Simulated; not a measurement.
**λ, α²F and ρ(T) of LaBRh3 (Pm-3m)**

The plan: relax LaBRh3 (Pm-3m), check its phonons, and, if the lattice is stable, compute its Eliashberg function and ρ(T).

Main program and level: unnamed code; DFT PBEsol, scalar-relativistic, plane waves, PAW; PAW set soft_1.

**What experiment says.**

“Magnetic Behavior in RRhX (R = rare earths; X=B, C) Compounds” (2009, arxiv:0909.0460) reports for LaRh3B, by low-temperature heat capacity, C/T vs T2 (arc melted polycrystal): Sommerfeld coefficient γ (electronic heat capacity coefficient per formula unit) 15 mJ/(mol K²).

## 1. The structure

Symmetry: Pm-3m, No. 221, cubic system. Conventional cell: a = 4.242 Å, b = 4.242 Å, c = 4.242 Å, α = 90.00°, β = 90.00°, γ = 90.00°. Nearest to La lie 12 Rh at 3.00 Å and 8 B at 3.67 Å. Nearest to B lie 6 Rh at 2.12 Å and 8 La at 3.67 Å. Nearest to Rh lie 2 B at 2.12 Å and 8 Rh at 3.00 Å and 4 La at 3.00 Å. Farther neighbours are not listed.

## 2. A first look on a coarse mesh

A single point on a coarse mesh shows the starting pressure, whether the crystal is a metal and what a step costs.

File input.yaml:

```yaml
crystal:
  lattice:
    - [4.242, 0.0, 0.0]
    - [0.0, 4.242, 0.0]
    - [0.0, 0.0, 4.242]
  atoms:
    - { symbol: La, position: [0.0, 0.0, 0.0] }
    - { symbol: B, position: [0.5, 0.5, 0.5] }
    - { symbol: Rh, position: [0.0, 0.5, 0.5], spin: 1.0 }
    - { symbol: Rh, position: [0.5, 0.0, 0.5], spin: 1.0 }
    - { symbol: Rh, position: [0.5, 0.5, 0.0], spin: 1.0 }
kpoints:
  mp_grid: { grid: [4, 4, 4] }
hamiltonian:
  xc: pbesol
  pseudopotentials: { kind: paw, paw: { folder: soft_1 }, xc_functional: pbe }
scf:
  occupations: { method: gaussian, width: 0.1 }
  lower_state_search: "off"
output:
  forces: true
  stress: true
  eigenvalues: true
  populations: true
magnetization:
  spin_polarized: true
```

Run with:

```console
$ dft run input.yaml --threads 8 --pin off --max-ram 20480MiB --backend cpu --events-out ev --progress --plain --runs-dir out
```

Numbers of over 12 decimals in the logs are rounded to 6 here.

Output:

```text
[the first part of the log is left out]
  E_paw        = -16027.254189  (= ΣΔE_a)
  E_vpaw       = -949.341896  (= ΣTr[D̂ρ^β])
  E_aug_tail   = 0.000246  (compensation charges beyond the density's cutoff)
  E_ewald      = -7764.589837
  E_core_change = 1.012349  (= ΣΔE_core)
  E_smearing   = -0.009590  (= −TS)
  E_closure    = 0.000000  (closes the sum)
  Σ components = -25333.929414   (vs F -25333.929414, Δ=0.00e0)
--- Forces (eV/Å), atoms counted from 1 ---
  atom   1  La    -0.00000000     0.00000000     0.00000000
  atom   2  B      0.00000000     0.00000000     0.00000000
  atom   3  Rh     0.00000000    -0.00000000     0.00000000
  atom   4  Rh     0.00000000    -0.00000000     0.00000000
  atom   5  Rh    -0.00000000     0.00000000     0.00000000
  max |Σ_I F_I| component: 1.02e-28 eV/Å
--- Stress (GPa, compression-positive) ---
       -2.274731       0.000000       0.000000
        0.000000      -2.274731       0.000000
        0.000000       0.000000      -2.274731
  P = ⅓ Tr σ = -2.2747 GPa (-22.747 kbar)
--- Band table (eV; the first three rows and the last of 20) ---
  k-point 0 ↑: bands = ["-60.2507", "-60.2225", "-60.2225", "-28.4780", "-28.4780", "-28.4780", "-28.0352", "-28.0352", "-28.0352", "-28.0268", "-28.0268", "-28.0268", "-13.4065", "2.7945", "2.7945", "2.7945", "7.9856", "13.4188", "13.4188", "13.4643", "13.5046", "13.5046", "13.5046", "15.9130", "15.9130", "15.9130", "16.4879", "16.4879", "17.1729", "17.1729", "17.1729", "17.9141", "17.9335", "17.9335", "17.9335", "21.1360", "21.1360", "21.1360", "21.3634", "21.5068", "21.5068"]
  k-point 1 ↑: bands = ["-60.2471", "-60.2261", "-60.2225", "-28.4737", "-28.4737", "-28.4694", "-28.0454", "-28.0368", "-28.0368", "-28.0294", "-28.0294", "-28.0276", "-13.3898", "2.5348", "2.7661", "2.7661", "8.4467", "13.7043", "13.7603", "13.7603", "13.8202", "13.8842", "14.1570", "14.5252", "15.6030", "15.9588", "15.9588", "16.2704", "16.2704", "16.4699", "17.3045", "17.4803", "17.9346", "19.0604", "19.0604", "21.0832", "21.1761", "21.1761", "21.3206", "21.4641", "21.5454"]
  k-point 2 ↑: bands = ["-60.2413", "-60.2319", "-60.2225", "-28.4693", "-28.4693", "-28.4604", "-28.0560", "-28.0398", "-28.0398", "-28.0308", "-28.0308", "-28.0284", "-13.3730", "2.2972", "2.7381", "2.7381", "9.0733", "12.9180", "13.9896", "14.1437", "14.1437", "14.6043", "14.6493", "14.8726", "15.2120", "15.2445", "15.2445", "16.2582", "16.6132", "16.6132", "16.7557", "16.9470", "17.9356", "19.4513", "19.4513", "21.0141", "21.1384", "21.4141", "21.4141", "21.5644", "21.5832"]
  k-point 9 ↓: bands = ["-60.2319", "-60.2319", "-60.2319", "-28.6162", "-28.3812", "-28.3812", "-28.1125", "-28.1125", "-28.1125", "-27.9697", "-27.9697", "-27.9697", "-13.3566", "2.5587", "2.5587", "2.5587", "11.4892", "11.4892", "11.4892", "11.8114", "14.6000", "14.7913", "14.7913", "14.7913", "15.3759", "15.3759", "15.3759", "16.4018", "16.4018", "17.7716", "17.7716", "17.7716", "19.7741", "19.7741", "19.7741", "20.5092", "20.5092", "20.5092", "21.3387", "21.4192", "21.4192"]
--- Löwdin populations: 5 sites ---
  site symbol       q [e]    m [muB]
     0     La     11.1305     0.0000
     1      B      3.6890    -0.0000
     2     Rh     16.6640    -0.0000
     3     Rh     16.6640    -0.0000
     4     Rh     16.6640    -0.0000
  spilling = 0.002899 (of n_electrons = 65.000000)
```

The job ended after 1.2 s (8 threads of Arm Neoverse V2, shared host; peak memory 0.38 GiB; 7.7 s of CPU time).

This step gave:

| Property | Result |
| --- | --- |
| pressure | -2.275 GPa |
| volume per atom | 15.27 Å³/atom |
| metallic on mesh | yes |
| gap on the k-mesh | 0 eV |

The start is at -2.3 GPa on this mesh and has no gap.

## 3. Relaxing cell and atoms

The structure is brought to rest under this functional.

File input.yaml:

```yaml
crystal:
  lattice:
    - [4.242, 0.0, 0.0]
    - [0.0, 4.242, 0.0]
    - [0.0, 0.0, 4.242]
  atoms:
    - { symbol: La, position: [0.0, 0.0, 0.0] }
    - { symbol: B, position: [0.5, 0.5, 0.5] }
    - { symbol: Rh, position: [0.0, 0.5, 0.5] }
    - { symbol: Rh, position: [0.5, 0.0, 0.5] }
    - { symbol: Rh, position: [0.5, 0.5, 0.0] }
kpoints:
  mp_grid: { grid: [6, 6, 6] }
hamiltonian:
  xc: pbesol
  pseudopotentials: { kind: paw, paw: { folder: soft_1 }, xc_functional: pbe }
scf:
  occupations: { method: gaussian, width: 0.1 }
output:
  forces: true
  stress: true
  eigenvalues: true
relax:
  adjacent_minimum: "off"
  f_tol: 0.005
  max_steps: 80
  cell: { stress_tol: 0.05 }
```

Output:

```text
[...]
Crystal: 5 atoms, lattice volume = 76.333 Å³
Basis set: ecut = 420 eV, 1503 PW (Γ), exchange–correlation on 60×60×60 points (8 copies of the dense FFT grid, shifted against one another)
Bands: 39, of which v1, the nominal top of the filled ones, is band 33 counted from 1 (32 counted from 0)
Symmetry: 48 space group operations
[...]
k-points: 20 of 216
[...]
SCF iter   1: F=—  HF=-25345.225430 eV  |F-HF|=—  |Δ(HF+E_count)|=         —  Δρ=3.73e-1  dr2=1.93e2  ethr=3.10e-3  ⟨swp⟩=3.4  Hψ=2901  notcnv=0
[...]
SCF iter   2: F=—  HF=-25335.835984 eV  |F-HF|=—  |Δ(HF+E_count)|=    9.39e0  Δρ=1.52e-1  dr2=3.10e1  ethr=3.10e-3  ⟨swp⟩=5.1  Hψ=5281  notcnv=0
automatic band count: the SCF goes on with 45 bands, as 39 were too few: the levels above may hold too much charge
SCF iter   3: F=—  HF=-25335.228732 eV  |F-HF|=—  |Δ(HF+E_count)|=   6.07e-1  Δρ=8.99e-2  dr2=9.57e0  ethr=3.10e-3  ⟨swp⟩=2.0  Hψ=1221  notcnv=0  defer=33
[...]
SCF iter  10: F=-25333.900551 eV  HF=-25333.900551 eV  |F-HF|=8.25e-9  |Δ(HF+E_count)|=   6.08e-8  Δρ=4.43e-6  dr2=1.64e-8  ethr=1.54e-10  ⟨swp⟩=11.8  Hψ=4736  notcnv=0
SCF 1 converged in 10 iterations: F = -25333.900551 eV  dr2 = 1.64e-8
[...]
relax step   1: F+E_penalty+E_count = -25333.90055077 eV  Δ(F+E_penalty+E_count) = +0.000e0 eV  max|allowed force component| = 5.343e-29 eV/Å  Δτ_max = 0.0000 Å  P = -2.338 GPa  Ω = 76.333 Å³  (10 SCF iters, dr2 threshold 1.00e-7 eV, accepted)
Crystal: 5 atoms, lattice volume = 74.797 Å³
Basis set: ecut = 420 eV, 1419 PW (Γ), exchange–correlation on 60×60×60 points (8 copies of the dense FFT grid, shifted against one another)
Bands: 45, of which v1, the nominal top of the filled ones, is band 33 counted from 1 (32 counted from 0)
[...]
iter 1 solved again at ethr=3.55e-5 eV; its pass at ethr=3.10e-3 eV (dr2=2.31e-2 eV) is discarded
[...]
SCF iter   6: F=-25333.906146 eV  HF=-25333.906146 eV  |F-HF|=1.03e-9  |Δ(HF+E_count)|=   8.14e-8  Δρ=2.92e-6  dr2=4.35e-9  ethr=4.75e-10  ⟨swp⟩=3.5  Hψ=3372  notcnv=0
SCF 2 converged in 6 iterations: F = -25333.906146 eV  dr2 = 4.35e-9
[...]
relax step   2: F+E_penalty+E_count = -25333.90614588 eV  Δ(F+E_penalty+E_count) = -5.595e-3 eV  max|allowed force component| = 2.056e-29 eV/Å  Δτ_max = 0.0000 Å  P = +1.406 GPa  Ω = 74.797 Å³  energy of the carried Pulay correction = +7.890e-4 eV  (6 SCF iters, dr2 threshold 5.00e-7 eV, accepted)
Crystal: 5 atoms, lattice volume = 75.367 Å³
[...]
SCF iter   6: F=-25333.908275 eV  HF=-25333.908275 eV  |F-HF|=5.89e-10  |Δ(HF+E_count)|=   2.73e-8  Δρ=1.24e-6  dr2=1.14e-9  ethr=1.70e-10  ⟨swp⟩=2.5  Hψ=2740  notcnv=0
SCF 3 converged in 6 iterations: F = -25333.908275 eV  dr2 = 1.14e-9
relax step   3: F+E_penalty+E_count = -25333.90827500 eV  Δ(F+E_penalty+E_count) = -2.129e-3 eV  max|allowed force component| = 3.787e-29 eV/Å  Δτ_max = 0.0000 Å  P = -0.032 GPa  Ω = 75.367 Å³  energy of the carried Pulay correction = +4.946e-4 eV  (6 SCF iters, dr2 threshold 5.00e-7 eV, accepted)
[...]
SCF iter   8: F=-25333.907826 eV  HF=-25333.907826 eV  |F-HF|=3.64e-12  |Δ(HF+E_count)|=    0.00e0  Δρ=2.23e-10  dr2=2.75e-17  ethr=1.00e-12  ⟨swp⟩=2.4  Hψ=2104  notcnv=0
SCF 4 converged in 8 iterations: F = -25333.907826 eV  dr2 = 2.75e-17
[...]
relax step   4: F+E_penalty+E_count = -25333.90782648 eV  Δ(F+E_penalty+E_count) = +4.485e-4 eV  max|allowed force component| = 2.693e-29 eV/Å  Δτ_max = 0.0000 Å  P = -0.035 GPa  Ω = 75.367 Å³  stress off target by 3.48e-2 GPa  SCF on the basis re-selected at this cell (its energy is not comparable with the rows above)  (8 SCF iters)
basis re-selected at this cell: Δ(F+E_penalty+E_count) = +4.485e-4 eV, ΔP = -0.002 GPa vs the last step (what re-selecting the basis moved, of the pressure what is left beyond the Pulay correction that the steps carried, after the strain that the cell walked since its last selection, with what the two solves' SCF thresholds leave and, on support functions, any second-order correction that the steps lacked; it is no m [...]
SCF converged after 8 iterations
Free energy (F): -25333.907826 eV
[...]
Internal energy: -25333.887516 eV  (E = F + TS)
E sigma→0 (E₀):  -25333.897671 eV
Entropy (-TS):   -0.020311 eV (-4.062 meV/atom)
Fermi energy:    17.989772 eV
[...]
--- Stress (GPa, compression-positive) ---
       -0.034806       0.000000      -0.000000
        0.000000      -0.034806      -0.000000
       -0.000000      -0.000000      -0.034806
  P = ⅓ Tr σ = -0.0348 GPa (-0.348 kbar)
--- Band table (eV; the first three rows and the last of 20) ---
  k-point 0: bands = [... 29 lower, 17.4513, 17.4513, 18.2268, 18.2617, 18.2617, 18.2617, 21.4355, 21.4355, ... 8 higher]
  k-point 1: bands = [... 29 lower, 16.7786, 17.7474, 18.0196, 18.2622, 18.9794, 18.9794, 21.4109, 21.4504, ... 8 higher]
  k-point 2: bands = [... 29 lower, 16.7134, 17.3516, 17.5088, 18.2633, 19.6522, 19.6522, 21.3605, 21.5400, ... 8 higher]
  k-point 19: bands = [... 29 lower, 18.0887, 18.0887, 18.0887, 20.1154, 20.1154, 20.1154, 20.8225, 20.8225, ... 8 higher]
--- Relaxed structure (3 steps of the walk, 3 accepted, 1 SCFs on fresh bases) ---
  F+E_penalty+E_count = -25333.90782648 eV   max|allowed force component| = 2.693e-29 eV/Å   (the final SCF, on the basis selected at the relaxed cell)
  cell:  # Å, volume = 75.3667 Å³
    - [4.224026, 0, 0]
    - [0, 4.224026, 0]
    - [0, 0, 4.224026]
  atoms:
    - { symbol: La, position: [0, 0, 0] }
    - { symbol: B, position: [0.5, 0.5, 0.5] }
    - { symbol: Rh, position: [0, 0.5, 0.5] }
    - { symbol: Rh, position: [0.5, 0, 0.5] }
    - { symbol: Rh, position: [0.5, 0.5, 0] }
```

Elapsed: 2.9 s, on 8 threads; peak memory 0.43 GiB.

Relaxation path:

| step | energy less that of the first step (eV) | largest force component (eV/Å) | pressure (GPa) | volume (Å³) |
| --- | --- | --- | --- | --- |
| 1 | 0.0000 | 0.0000 | -2.34 | 76.33 |
| 2 | -0.0056 | 0.0000 | 1.41 | 74.80 |
| 3 | -0.0077 | 0.0000 | -0.03 | 75.37 |
| 4* | -0.0073 | 0.0000 | -0.03 | 75.37 |

Relaxation steps marked * repeat the geometry before them on a plane-wave basis chosen anew for their cell, so energy and pressure can jump there.

The run keeps the 48 symmetry operations that it works with, so distortions that break them were not tested.

```
conventional cell, symmetrised  before  after  change
                         a (Å)   4.242  4.224  -0.4 %
                         b (Å)   4.242  4.224  -0.4 %
                         c (Å)   4.242  4.224  -0.4 %
              volume (Å³/atom)   15.27  15.07  -1.3 %
```

The relaxed structure:

```cif
data_structure
_symmetry_space_group_name_H-M 'P 1'
_symmetry_Int_Tables_number 1
_cell_length_a 4.2240
_cell_length_b 4.2240
_cell_length_c 4.2240
_cell_angle_alpha 90.000
_cell_angle_beta 90.000
_cell_angle_gamma 90.000
_cell_volume 75.37
loop_
_atom_site_label
_atom_site_type_symbol
_atom_site_fract_x
_atom_site_fract_y
_atom_site_fract_z
_atom_site_occupancy
La1 La 0.00000 0.00000 0.00000 1
B2 B 0.50000 0.50000 0.50000 1
Rh3 Rh 0.00000 0.50000 0.50000 1
Rh4 Rh 0.50000 0.00000 0.50000 1
Rh5 Rh 0.50000 0.50000 0.00000 1
```

Numbers from this step:

```
pressure        : -0.03481 GPa
volume per atom : 15.07 Å³/atom
```

The largest force is now zero by symmetry and the largest stress component 0.035 GPa, small enough for phonons.

[end of part 1 of 3]

[Logs are printed without paths, hosts, clocks, repeated set-up lines and the standing remarks that a program may print on its own settings, such as how far it seeks lower states.]

[Hosts, paths, dates, database ids (printed as entryN), source tags and the programs' standing remarks are cut or masked in the printed files.]
